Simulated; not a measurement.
# EuSi3Rh: which magnetic order is lowest

Does EuSi3Rh prefer parallel or opposed moments?

Main program and level: unnamed code; LDA with U = 6 eV on Eu f; plane-wave spin-polarised DFT, collinear, default PAW files, self-consistent single point.

### 1. Starting point

It takes space group I4mm (No. 107, tetragonal). The conventional cell has a = 4.211 Å, b = 4.211 Å, c = 9.885 Å, α = 90.00°, β = 90.00°, γ = 90.00°. Nearest to Eu lie 12 Si at 3.10 to 3.33 Å and 5 Rh at 3.34 to 3.44 Å. Si has 1 Rh at 2.38 Å and 4 Si at 2.58 Å and 4 Eu at 3.10 Å nearest. Nearest to Si lie 2 Rh at 2.36 Å and 6 Si at 2.58 to 2.98 Å and 4 Eu at 3.17 to 3.33 Å. Rh has 5 Si at 2.36 to 2.38 Å and 5 Eu at 3.34 to 3.44 Å nearest. Farther neighbours are not listed.

### 2. Start 1: ferro +

The first start has every moment pointing the same way.

The input, input.yaml:

```yaml
crystal:
  lattice:
    - [-2.10541279, 2.10541279, 4.94247854]
    - [2.10541279, -2.10541279, 4.94247854]
    - [2.10541279, 2.10541279, -4.94247854]
  atoms:
    - { symbol: Eu, position: [0.00259522, 0.00259522, 0.0], spin: 7.0 }
    - { symbol: Si, position: [0.41406473, 0.41406473, 0.0] }
    - { symbol: Si, position: [0.26334815, 0.76334815, 0.5] }
    - { symbol: Si, position: [0.76334815, 0.26334815, 0.5] }
    - { symbol: Rh, position: [0.65464475, 0.65464475, 0.0] }
magnetization:
  spin_polarized: true
kpoints:
  mp_grid: { grid: [12, 12, 12] }
hamiltonian:
  xc: lda
  hubbard: { sites: [{ species: Eu, l: f, u_eff: 6.0 }] }
scf:
  occupations: { method: fermi_dirac, width: 0.05 }
  lower_state_search: "off"
checkpoint:
  write: ground.run
  compress: false
  write_wavefunctions: false
  write_every: 100000
```

Launch:

```
> dft run input.yaml --threads 4 --pin off --max-ram 8192MiB --backend cpu --events-out ev --progress --plain --runs-dir out
```

Numbers of over 12 decimals in the logs are rounded to 6 here.

What it wrote:

```text
Eu: projections on atomic orbitals take those of the free atom [Kr 4d10] 4f7 5s2 5p6 5d0 6s2, of charge +0.00 (hamiltonian.pseudopotentials.projection_atoms); the dataset's partial waves leave at most 1.0e-3 of an orbital's norm unspanned inside its sphere
Si: projections on atomic orbitals take those of the free atom [Ne] 3s2 3p2, of charge +0.00 (hamiltonian.pseudopotentials.projection_atoms); the dataset's partial waves leave at most 6.1e-8 of an orbital's norm unspanned inside its sphere
Rh: projections on atomic orbitals take those of the free atom [Ar 3d10] 4s2 4p6 4d8 5s1, of charge +0.00 (hamiltonian.pseudopotentials.projection_atoms); the dataset's partial waves leave at most 8.9e-6 of an orbital's norm unspanned inside its sphere
Engine: dft, x86_64-unknown-linux-gnu
Pseudopotentials: kind: paw
Pseudopotential: Eu, paw, valence charge 17, recommended cutoff 420 eV (normal), Eu.paw
Pseudopotential: Si, paw, valence charge 4, recommended cutoff 420 eV (normal), Si.paw
Pseudopotential: Rh, paw, valence charge 17, recommended cutoff 420 eV (normal), Rh.paw
Functional definition: SPW92
  exchange = slater_x
  correlation = pw_c
Crystal: 5 atoms, lattice volume = 87.635 Å³
Basis set: ecut = 420 eV, 1669 PW (Γ)
Bands: 32, of which v1, the nominal top of the filled ones, is band 23 counted from 1 (22 counted from 0)
Symmetry: 8 space group operations
Space group: I4mm (ITA 107), of the structure as read, at distance tolerance 4.4e-5 Å
Magnetic group: BNS 107.227 (UNI 887), of the structure as read, at distance tolerance 4.4e-5 Å
k-points: 163 of 1728 (time reversal used)
Non-local potential: Eu, projectors of the file, l = 0: 3, l = 1: 2, l = 2: 2, l = 3: 3
Non-local potential: Si, projectors of the file, l = 0: 2, l = 1: 2, l = 2: 2
Non-local potential: Rh, projectors of the file, l = 0: 3, l = 1: 2, l = 2: 2, l = 3: 1
PAW form: soft (Blöchl's): semilocal exchange-correlation on the pseudo side does not see the compensation charge
PAW frozen core: Eu, regenerated for the run's functional, and the local potential with it (the file was generated under x = pbe(κ = 0.804, μ = 0.219515), c = pbe(β = 0.066725))
PAW frozen core: Si, regenerated for the run's functional, and the local potential with it (the file was generated under x = pbe(κ = 0.804, μ = 0.219515), c = pbe(β = 0.066725))
PAW frozen core: Rh, regenerated for the run's functional, and the local potential with it (the file was generated under x = pbe(κ = 0.804, μ = 0.219515), c = pbe(β = 0.066725))
PAW one-centre angular grid: Eu, 590 points (default); XC on 64 Gauss nodes
PAW one-centre angular grid: Si, 110 points (default); XC on 64 Gauss nodes
PAW one-centre angular grid: Rh, 590 points (default); XC on 64 Gauss nodes
Initial density: superposition of atomic densities (chi_scale 0.1, normalization cell)
Starting moments: Σ|m| = 7 μB on 1 of 5 sites
Initial wavefunctions: pseudopotential atomic-orbital guess
Functional: x = slater, c = lda
SCF iter   1: F=—  HF=-16672.985412 eV  |F-HF|=—  |Δ(HF+E_count)|=         —  Δρ=2.19e-1 (↑2.19e-1 ↓1.69e-1)  dr2=8.29e0  dr2_m=2.91e1  M=7.216 μB ∫|m|=7.434 μB  β_m=1.00  ethr=3.10e-3  ⟨swp⟩=6.5  Hψ=45252  notcnv=0
preconditioner: auto → Kerker (q_TF=auto, 2.450 Å⁻¹)  [metal: Δε(μ)=0.004 eV  Ē_g=10.028 eV  σ=0.050 eV  W_gap=0.02  n_scr=22 (ndim 8)  ℏωp=23.8 eV  f_vac=0.000  D(μ)=1.92/eV (n_scr^D=10)]
spin=Collinear: Kerker preconditioning applied to the charge; magnetization (m = ρ↑ − ρ↓) channel mixes plain (no charge-response kernel on spin).
SCF iter   2: F=—  HF=-16665.441878 eV  |F-HF|=—  |Δ(HF+E_count)|=    7.54e0  Δρ=3.55e-2 (↑3.55e-2 ↓1.90e-2)  dr2=9.39e-1  dr2_m=4.19e-1  M=7.025 μB ∫|m|=7.247 μB  β_m=1.00  ethr=3.10e-3  ⟨swp⟩=3.3  Hψ=26325  notcnv=0  defer=769
SCF iter   3: F=—  HF=-16668.380448 eV  |F-HF|=—  |Δ(HF+E_count)|=    2.94e0  Δρ=1.32e-2 (↑1.32e-2 ↓8.90e-3)  dr2=3.96e-1  dr2_m=1.51e-2  M=6.979 μB ∫|m|=7.172 μB  β_m=1.00  ethr=2.04e-3  ⟨swp⟩=3.1  Hψ=17063  notcnv=0  defer=796
SCF iter   4: F=—  HF=-16670.925905 eV  |F-HF|=—  |Δ(HF+E_count)|=    2.55e0  Δρ=1.41e-2 (↑1.41e-2 ↓2.57e-3)  dr2=1.14e-1  dr2_m=4.92e-2  M=6.902 μB ∫|m|=7.085 μB  β_m=0.30  ethr=8.60e-4  ⟨swp⟩=4.2  Hψ=21123  notcnv=0  defer=780
SCF iter   5: F=—  HF=-16672.637269 eV  |F-HF|=—  |Δ(HF+E_count)|=    1.71e0  Δρ=4.79e-3 (↑4.79e-3 ↓3.65e-3)  dr2=7.14e-3  dr2_m=1.28e-2  M=6.937 μB ∫|m|=7.114 μB  β_m=1.00  ethr=2.48e-4  ⟨swp⟩=2.8  Hψ=19249  notcnv=0  defer=683
SCF iter   6: F=—  HF=-16673.282220 eV  |F-HF|=—  |Δ(HF+E_count)|=   6.45e-1  Δρ=1.50e-3 (↑1.50e-3 ↓1.39e-3)  dr2=2.74e-3  dr2_m=6.69e-4  M=6.940 μB ∫|m|=7.113 μB  β_m=1.00  ethr=1.55e-5  ⟨swp⟩=2.5  Hψ=18683  notcnv=0  defer=680
SCF iter   7: F=—  HF=-16673.524869 eV  |F-HF|=—  |Δ(HF+E_count)|=   2.43e-1  Δρ=1.31e-3 (↑1.31e-3 ↓5.24e-4)  dr2=8.24e-4  dr2_m=6.13e-4  M=6.935 μB ∫|m|=7.108 μB  β_m=0.30  ethr=5.95e-6  ⟨swp⟩=2.5  Hψ=20124  notcnv=0  defer=659
SCF iter   8: F=—  HF=-16673.627362 eV  |F-HF|=—  |Δ(HF+E_count)|=   1.02e-1  Δρ=9.42e-4 (↑9.42e-4 ↓6.72e-4)  dr2=1.70e-4  dr2_m=4.92e-4  M=6.937 μB ∫|m|=7.108 μB  β_m=0.30  ethr=1.79e-6  ⟨swp⟩=2.0  Hψ=17338  notcnv=0  defer=654
SCF iter   9: F=—  HF=-16673.678213 eV  |F-HF|=—  |Δ(HF+E_count)|=   5.09e-2  Δρ=1.46e-3 (↑1.46e-3 ↓6.70e-4)  dr2=6.60e-4  dr2_m=8.83e-4  M=6.934 μB ∫|m|=7.104 μB  β_m=0.30  ethr=3.70e-7  ⟨swp⟩=2.7  Hψ=19943  notcnv=0  defer=650
SCF iter  10: F=—  HF=-16673.703347 eV  |F-HF|=—  |Δ(HF+E_count)|=   2.51e-2  Δρ=6.76e-4 (↑6.76e-4 ↓6.08e-4)  dr2=1.26e-5  dr2_m=3.29e-4  M=6.938 μB ∫|m|=7.106 μB  β_m=0.30  ethr=3.70e-7  ⟨swp⟩=2.4  Hψ=16217  notcnv=0  defer=643
SCF iter  11: F=—  HF=-16673.716290 eV  |F-HF|=—  |Δ(HF+E_count)|=   1.29e-2  Δρ=5.65e-4 (↑3.54e-4 ↓5.65e-4)  dr2=1.34e-4  dr2_m=1.43e-4  M=6.940 μB ∫|m|=7.108 μB  β_m=1.00  ethr=2.73e-8  ⟨swp⟩=3.3  Hψ=23437  notcnv=0  defer=643
SCF iter  12: F=—  HF=-16673.723595 eV  |F-HF|=—  |Δ(HF+E_count)|=   7.31e-3  Δρ=3.00e-4 (↑3.00e-4 ↓1.67e-4)  dr2=1.46e-4  dr2_m=1.13e-5  M=6.941 μB ∫|m|=7.108 μB  β_m=0.30  ethr=2.73e-8  ⟨swp⟩=3.0  Hψ=17096  notcnv=0  defer=642
Mixer restart at iter 12: flushing history
spin-set hold released at iteration 12 (settled: charge residual and site-moment steps within their bounds): the magnetisation degrees of freedom join the quasi-Newton model from the next iteration; the mixer history was flushed
SCF iter  13: F=—  HF=-16673.726427 eV  |F-HF|=—  |Δ(HF+E_count)|=   2.83e-3  Δρ=1.69e-4 (↑9.13e-5 ↓1.69e-4)  dr2=1.75e-5  dr2_m=1.09e-5  M=6.940 μB ∫|m|=7.107 μB  β_m=0.59  ethr=2.73e-8  ⟨swp⟩=2.5  Hψ=16515  notcnv=0  defer=642
SCF iter  14: F=—  HF=-16673.729315 eV  |F-HF|=—  |Δ(HF+E_count)|=   2.89e-3  Δρ=2.38e-4 (↑2.38e-4 ↓1.13e-4)  dr2=9.28e-5  dr2_m=6.12e-6  M=6.941 μB ∫|m|=7.107 μB  β_m=0.51  ethr=2.73e-8  ⟨swp⟩=3.0  Hψ=17211  notcnv=0  defer=642
SCF iter  15: F=—  HF=-16673.729310 eV  |F-HF|=—  |Δ(HF+E_count)|=   5.51e-6  Δρ=1.22e-4 (↑1.22e-4 ↓6.45e-5)  dr2=2.32e-6  dr2_m=6.88e-6  M=6.939 μB ∫|m|=7.106 μB  β_m=0.75  ethr=2.73e-8  ⟨swp⟩=2.0  Hψ=16124  notcnv=0  defer=638
SCF iter  16: F=—  HF=-16673.729311 eV  |F-HF|=—  |Δ(HF+E_count)|=   1.59e-6  Δρ=4.69e-5 (↑4.69e-5 ↓1.50e-5)  dr2=7.69e-7  dr2_m=7.51e-7  M=6.939 μB ∫|m|=7.106 μB  β_m=0.88  ethr=5.03e-9  ⟨swp⟩=2.0  Hψ=14162  notcnv=0  defer=634
SCF iter  17: F=—  HF=-16673.729311 eV  |F-HF|=—  |Δ(HF+E_count)|=   1.97e-8  Δρ=8.90e-6 (↑8.90e-6 ↓8.15e-6)  dr2=3.55e-7  dr2_m=2.03e-9  M=6.939 μB ∫|m|=7.106 μB  β_m=0.66  ethr=1.67e-9  ⟨swp⟩=2.3  Hψ=14436  notcnv=0  defer=634
SCF iter  18: F=-16673.729311 eV  HF=-16673.729311 eV  |F-HF|=4.91e-10  |Δ(HF+E_count)|=   4.78e-8  Δρ=1.27e-6 (↑9.03e-7 ↓1.27e-6)  dr2=2.00e-9  dr2_m=6.29e-10  M=6.939 μB ∫|m|=7.106 μB  ethr=2.17e-10  ⟨swp⟩=10.3  Hψ=45093  notcnv=0
SCF 1 converged in 18 iterations: F = -16673.729311 eV  dr2 = 2.00e-9
  greatest PAW one-centre occupation: 1.000 electrons in one spin orbital (limit 2), on the Eu atom at site 0 (counted from 0), in its partial waves of l = 0
SCF converged after 18 iterations
Magnetization: 6.9394 μB (26.4697 up, 19.5303 down)
Absolute magnetization: 7.1061 μB (∫|ρ↑−ρ↓|, with the PAW one-centre terms)
Spin contamination: 0.0851 ħ² per cell (⟨S²⟩ above its minimum at these occupations)
Per-site moments (μB) at R_I (Å): [(6.828532, 1.280170), (-0.011830, 0.980976), (-0.013803, 0.975052), (-0.013803, 0.975052), (-0.020011, 0.975052)]
Free energy (F): -16673.729311 eV
Harris-Foulkes:  -16673.729311 eV  (|F-HF|=4.91e-10)
Internal energy: -16673.715867 eV  (E = F + TS)
E sigma→0 (E₀):  -16673.722589 eV
Entropy (-TS):   -0.013444 eV (-2.689 meV/atom)
Fermi energy:    12.475243 eV
--- Per-component energies (eV) ---
  E_band       = -150.647364
  E_kinetic    = 1056.068983
  E_local      = -4615.087362  (includes V_loc(G=0)·N_el)
  E_nonlocal   = 919.534802
  E_hartree    = 1824.280703
  E_xc         = -565.889041
  E_vxc        = -628.793227  (∫ρ·V_xc dr)
  E_hubbard    = 0.308538  (on-site DFT+U / exact-exchange correction)
  E_vhub       = -20.176373  (the Hubbard potential's part of the band-sum identity)
  E_paw        = -11111.310059  (= ΣΔE_a)
  E_vpaw       = -510.759554  (= ΣTr[D̂ρ^β])
  E_aug_tail   = 0.000802  (compensation charges beyond the density's cutoff)
  E_ewald      = -4183.633595
  E_core_change = 2.010363  (= ΣΔE_core)
  E_smearing   = -0.013444  (= −TS)
  E_closure    = 0.000000  (closes the sum)
  Σ components = -16673.729311   (vs F -16673.729311, Δ=0.00e0)
Occupation matrices written to <dir>
```

The job ended after 62 s (4 threads of Intel Xeon at 2.70GHz, shared host; peak memory 1.1 GiB; 3.5 min of CPU time).

In the SCF lines HF is the Harris–Foulkes energy and dr2 the Hartree energy of the density residual, in eV; the loop may stop once dr2 is under the threshold and the program's other checks hold. Hψ counts applications of the Hamiltonian.

Site moment by atom:

```csv
atom,site moment (μB)
Eu1,6.83
Si2,-0.01
Si3,-0.01
Si4,-0.01
Rh5,-0.02
```

The run ends ferromagnetic, with moments up to 6.83 μB.

### 3. Run 2 (antiferro q=(0,0,1/2) +−)

Wavevectors q are in fractions of the reciprocal vectors of the first cell as typed.

Now an order with opposed moments, at the same cutoff and smearing.

The cell is doubled to 10 atoms to hold this order.

input.yaml, the sections that differ from step 2:

```yaml
crystal:
  lattice:
    - [-2.10541279, 2.10541279, 4.94247854]
    - [2.10541279, -2.10541279, 4.94247854]
    - [4.21082558, 4.21082558, -9.88495708]
  atoms:
    - { symbol: Eu, position: [0.00259522, 0.00259522, 0.0], spin: 7.0 }
    - { symbol: Eu, position: [0.00259522, 0.00259522, 0.5], spin: -7.0 }
    - { symbol: Si, position: [0.41406473, 0.41406473, 0.0] }
    - { symbol: Si, position: [0.41406473, 0.41406473, 0.5] }
    - { symbol: Si, position: [0.26334815, 0.76334815, 0.25] }
    - { symbol: Si, position: [0.26334815, 0.76334815, 0.75] }
    - { symbol: Si, position: [0.76334815, 0.26334815, 0.25] }
    - { symbol: Si, position: [0.76334815, 0.26334815, 0.75] }
    - { symbol: Rh, position: [0.65464475, 0.65464475, 0.0] }
    - { symbol: Rh, position: [0.65464475, 0.65464475, 0.5] }
kpoints:
  mp_grid: { grid: [12, 12, 6] }
# magnetization, hamiltonian, scf, checkpoint: as in step 2
```

What it wrote:

```text
[...]
Crystal: 10 atoms, lattice volume = 175.271 Å³
Basis set: ecut = 420 eV, 3407 PW (Γ)
Bands: 64, of which v1, the nominal top of the filled ones, is band 46 counted from 1 (45 counted from 0)
Symmetry: 4 space group operations
[...]
k-points: 154 of 864 (time reversal used)
[...]
Starting moments: Σ|m| = 14 μB on 2 of 10 sites
Starting magnetic order: antiferromagnet; a translation exchanges its spin sublattices: spin-degenerate at every k-point
[...]
SCF iter   1: F=—  HF=-33346.102517 eV  |F-HF|=—  |Δ(HF+E_count)|=         —  Δρ=1.96e-1 (↑1.96e-1 ↓1.96e-1)  dr2=1.67e1  dr2_m=5.83e1  M=0.000 μB ∫|m|=14.860 μB  β_m=1.00  ethr=3.10e-3  ⟨swp⟩=6.4  Hψ=42025  notcnv=0  defer=117
[...]
SCF iter   7: F=—  HF=-33347.046610 eV  |F-HF|=—  |Δ(HF+E_count)|=   4.80e-1  Δρ=1.37e-3 (↑1.37e-3 ↓1.37e-3)  dr2=1.09e-3  dr2_m=2.77e-3  M=0.000 μB ∫|m|=14.222 μB  β_m=0.30  ethr=5.95e-6  ⟨swp⟩=2.0  Hψ=16907  notcnv=0  defer=1400
[...]
spin-set hold released at iteration 7 (site moments contracting): the magnetisation degrees of freedom join the quasi-Newton model from the next iteration; the mixer history was flushed
SCF iter   8: F=—  HF=-33347.252502 eV  |F-HF|=—  |Δ(HF+E_count)|=   2.06e-1  Δρ=1.14e-3 (↑1.14e-3 ↓1.14e-3)  dr2=1.85e-4  dr2_m=2.02e-3  M=0.000 μB ∫|m|=14.223 μB  β_m=0.65  ethr=1.18e-6  ⟨swp⟩=3.0  Hψ=14769  notcnv=0  defer=1400
[...]
SCF iter  14: F=-33347.460003 eV  HF=-33347.460003 eV  |F-HF|=1.06e-8  |Δ(HF+E_count)|=   3.26e-8  Δρ=1.32e-6 (↑1.32e-6 ↓1.32e-6)  dr2=2.00e-8  dr2_m=3.18e-10  M=0.000 μB ∫|m|=14.220 μB  ethr=1.09e-10  ⟨swp⟩=3.6  Hψ=24320  notcnv=0
SCF 1 converged in 14 iterations: F = -33347.460003 eV  dr2 = 2.00e-8
[...]
SCF converged after 14 iterations
Magnetization: 0.0000 μB (46.0000 up, 46.0000 down)
Absolute magnetization: 14.2197 μB (∫|ρ↑−ρ↓|, with the PAW one-centre terms)
[...]
Per-site moments (μB) at R_I (Å): [(6.836732, 1.280170), (-6.836732, 1.280170), (0.00228015, 0.980976), (-0.00228015, 0.980976), (-1.5460179894212122e-16, 0.975052), (-7.897269911104535e-18, 0.975052), (-2.5503237626133425e-16, 0.975052), (3.534760512735342e-17, 0.975052), (-0.00961596, 0.975052), (0.00961596, 0.975052)]
Free energy (F): -33347.460003 eV
[...]
Internal energy: -33347.432632 eV  (E = F + TS)
E sigma→0 (E₀):  -33347.446317 eV
Entropy (-TS):   -0.027371 eV (-2.737 meV/atom)
Fermi energy:    12.477567 eV
[...]
Occupation matrices written to <dir>
```

It took 69 s on 4 threads; peak memory 2.6 GiB; 4.4 min of CPU time.

Site moment by atom:

```
atom  site moment (μB)
 Eu1              6.84
 Eu2             -6.84
 Si3              0.00
 Si4              0.00
 Si5              0.00
 Si6              0.00
 Si7              0.00
 Si8              0.00
 Rh9             -0.01
Rh10              0.01
```

The run ends antiferromagnetic, with moments up to 6.84 μB, 0.138 meV an atom below the first run in free energy.

### 4. Start 3: antiferro q=(1/2,1/2,1/2) +−

The density is converged from the given moments; the state reached depends on that start.

This order needs a doubled cell of 10 atoms.

This run holds the same structure in another cell (a 5.770 → 11.540 Å, b 5.770 → 9.885 Å, c 11.540 → 4.211 Å, α 137.2 → 90.0°, β 137.2 → 68.6°, γ 62.1 → 31.1°).

input.yaml, the sections that differ from step 3:

```yaml
crystal:
  lattice:
    - [-4.21082558, 4.21082558, 9.88495708]
    - [0.0, 0.0, 9.88495708]
    - [0.0, 4.21082558, 0.0]
  atoms:
    - { symbol: Eu, position: [0.0, 0.00259522, 0.0], spin: 7.0 }
    - { symbol: Eu, position: [0.5, 0.00259522, 0.0], spin: -7.0 }
    - { symbol: Si, position: [0.0, 0.41406473, 0.0] }
    - { symbol: Si, position: [0.5, 0.41406473, 0.0] }
    - { symbol: Si, position: [0.5, 0.76334815, 0.5] }
    - { symbol: Si, position: [0.0, 0.76334815, 0.5] }
    - { symbol: Si, position: [0.0, 0.26334815, 0.5] }
    - { symbol: Si, position: [0.5, 0.26334815, 0.5] }
    - { symbol: Rh, position: [0.0, 0.65464475, 0.0] }
    - { symbol: Rh, position: [0.5, 0.65464475, 0.0] }
kpoints:
  mp_grid: { grid: [6, 12, 12] }
# magnetization, hamiltonian, scf, checkpoint: as in step 3
```

What it wrote:

```text
[...]
Free energy (F): -33347.466043 eV
[...]
Internal energy: -33347.439586 eV  (E = F + TS)
E sigma→0 (E₀):  -33347.452815 eV
Entropy (-TS):   -0.026457 eV (-2.646 meV/atom)
Fermi energy:    12.470589 eV
[...]
Occupation matrices written to <dir>
[key lines of the parts left out:]
SCF converged after 18 iterations
Magnetization: 0.0000 μB (46.0000 up, 46.0000 down)
```

Wall time 68 s (4 threads); peak memory 1.9 GiB; 4.3 min of CPU time.

Site moment by atom:

| atom | site moment (μB) |
| --- | --- |
| Eu1 | 6.83 |
| Eu2 | -6.83 |
| Si3 | 0.00 |
| Si4 | 0.00 |
| Si5 | 0.01 |
| Si6 | -0.01 |
| Si7 | 0.01 |
| Si8 | -0.01 |
| Rh9 | 0.00 |
| Rh10 | 0.00 |

The run ends antiferromagnetic, with moments up to 6.83 μB, 0.742 meV an atom below the first run in free energy.

### 5. Order 4, typed as antiferro q=(0,1/2,0) +−

A self-consistent run from these starting moments shows which magnetic state they lead to.

The cell is doubled to 10 atoms to hold this order.

This run holds the same structure in another cell (a 11.540 → 5.770 Å, b 9.885 → 11.540 Å, c 4.211 → 5.770 Å, α 90.0 → 137.2°, β 68.6 → 137.2°, γ 31.1 → 62.1°).

input.yaml, the sections that differ from step 4:

```yaml
crystal:
  lattice:
    - [-2.10541279, 2.10541279, 4.94247854]
    - [4.21082558, -4.21082558, 9.88495708]
    - [2.10541279, 2.10541279, -4.94247854]
  atoms:
    - { symbol: Eu, position: [0.00259522, 0.00129761, 0.0], spin: 7.0 }
    - { symbol: Eu, position: [0.00259522, 0.50129761, 0.0], spin: -7.0 }
    - { symbol: Si, position: [0.41406473, 0.207032365, 0.0] }
    - { symbol: Si, position: [0.41406473, 0.707032365, 0.0] }
    - { symbol: Si, position: [0.26334815, 0.381674075, 0.5] }
    - { symbol: Si, position: [0.26334815, 0.881674075, 0.5] }
    - { symbol: Si, position: [0.76334815, 0.131674075, 0.5] }
    - { symbol: Si, position: [0.76334815, 0.631674075, 0.5] }
    - { symbol: Rh, position: [0.65464475, 0.327322375, 0.0] }
    - { symbol: Rh, position: [0.65464475, 0.827322375, 0.0] }
kpoints:
  mp_grid: { grid: [12, 6, 12] }
# magnetization, hamiltonian, scf, checkpoint: as in step 4
```

What it wrote:

```text
[...]
Crystal: 10 atoms, lattice volume = 175.271 Å³
Basis set: ecut = 420 eV, 3389 PW (Γ)
Bands: 64, of which v1, the nominal top of the filled ones, is band 46 counted from 1 (45 counted from 0)
Symmetry: 2 space group operations
[...]
k-points: 242 of 864 (time reversal used)
[...]
Starting moments: Σ|m| = 14 μB on 2 of 10 sites
[...]
Free energy (F): -33347.458836 eV
[...]
Internal energy: -33347.431316 eV  (E = F + TS)
E sigma→0 (E₀):  -33347.445076 eV
Entropy (-TS):   -0.027520 eV (-2.752 meV/atom)
Fermi energy:    12.476924 eV
[...]
Occupation matrices written to <dir>
[key lines of the parts left out:]
SCF converged after 14 iterations
Magnetization: 0.0000 μB (46.0000 up, 46.0000 down)
```

The job ended after 2.4 min (4 threads; peak memory 3.8 GiB).

The run ends antiferromagnetic, with moments up to 6.83 μB.

### 6. The states side by side

Lowest of the starts tried; no proof of the ground state. Ranking, by row:

| typed order | final state | order kept | energy over the lowest (meV an atom) | energy (meV a magnetic atom) | largest moment (μB) | net moment (μB a cell) | atoms |
| --- | --- | --- | --- | --- | --- | --- | --- |
| antiferro q=(1/2,1/2,1/2) +- | antiferromagnetic | yes | 0 | 0 | 6.833 | 0 | 10 |
| antiferro q=(0,0,1/2) +- | antiferromagnetic | yes | 0.604 | 3.02 | 6.837 | 0 | 10 |
| antiferro q=(0,1/2,0) +- | antiferromagnetic | yes | 0.721 | 3.604 | 6.833 | 0 | 10 |
| ferro + | ferromagnetic | yes | 0.742 | 3.71 | 6.829 | 6.939 | 5 |

### 7. Outcome

```
lowest state found                : antiferromagnetic (typed antiferro q=(1/2,1/2,1/2) +−)
largest site moment in that state : 6.83 μB
net moment a cell in that state   : 0 μB
next state                        : antiferromagnetic, 3.02 meV a magnetic atom higher
```

Of the runs that finished, the antiferromagnetic state from the start «antiferro q=(1/2,1/2,1/2) +−» lies lowest, with moments up to 6.83 μB, 3.0 meV a magnetic atom below the next, another antiferromagnetic state. The moments on Eu change by no more than 1 % between the orders, so they keep their size.

To bear in mind: Only free energies at a smearing of 0.05 eV are compared; with states at the Fermi level the differences shift at zero width. Only 4 distinct end states were reached, which is no proof of the ground state: further patterns and wavevectors are not in the ranking. The cell is a computed entry of a database, at its computed volume; whether it is the phase that this substance takes at low temperature was not checked, so the results belong to this structure alone. The program's own search for lower states was off in the run that this rests on. The 4f shell is half filled, so it carries no orbital moment to first order.

[Logs and program files are shortened in this print: banners, set-up blocks, solver, clock and traceback lines can be left out without a mark of their own.]

[Logs are printed without paths, hosts, clocks, repeated set-up lines and the standing remarks that a program may print on its own settings, such as how far it seeks lower states.]

[Hosts, paths, dates, database ids (printed as entryN), source tags and the programs' standing remarks are cut or masked in the printed files.]

[Where a cell is said to come from a database of computed structures, the database is the Materials Project.]
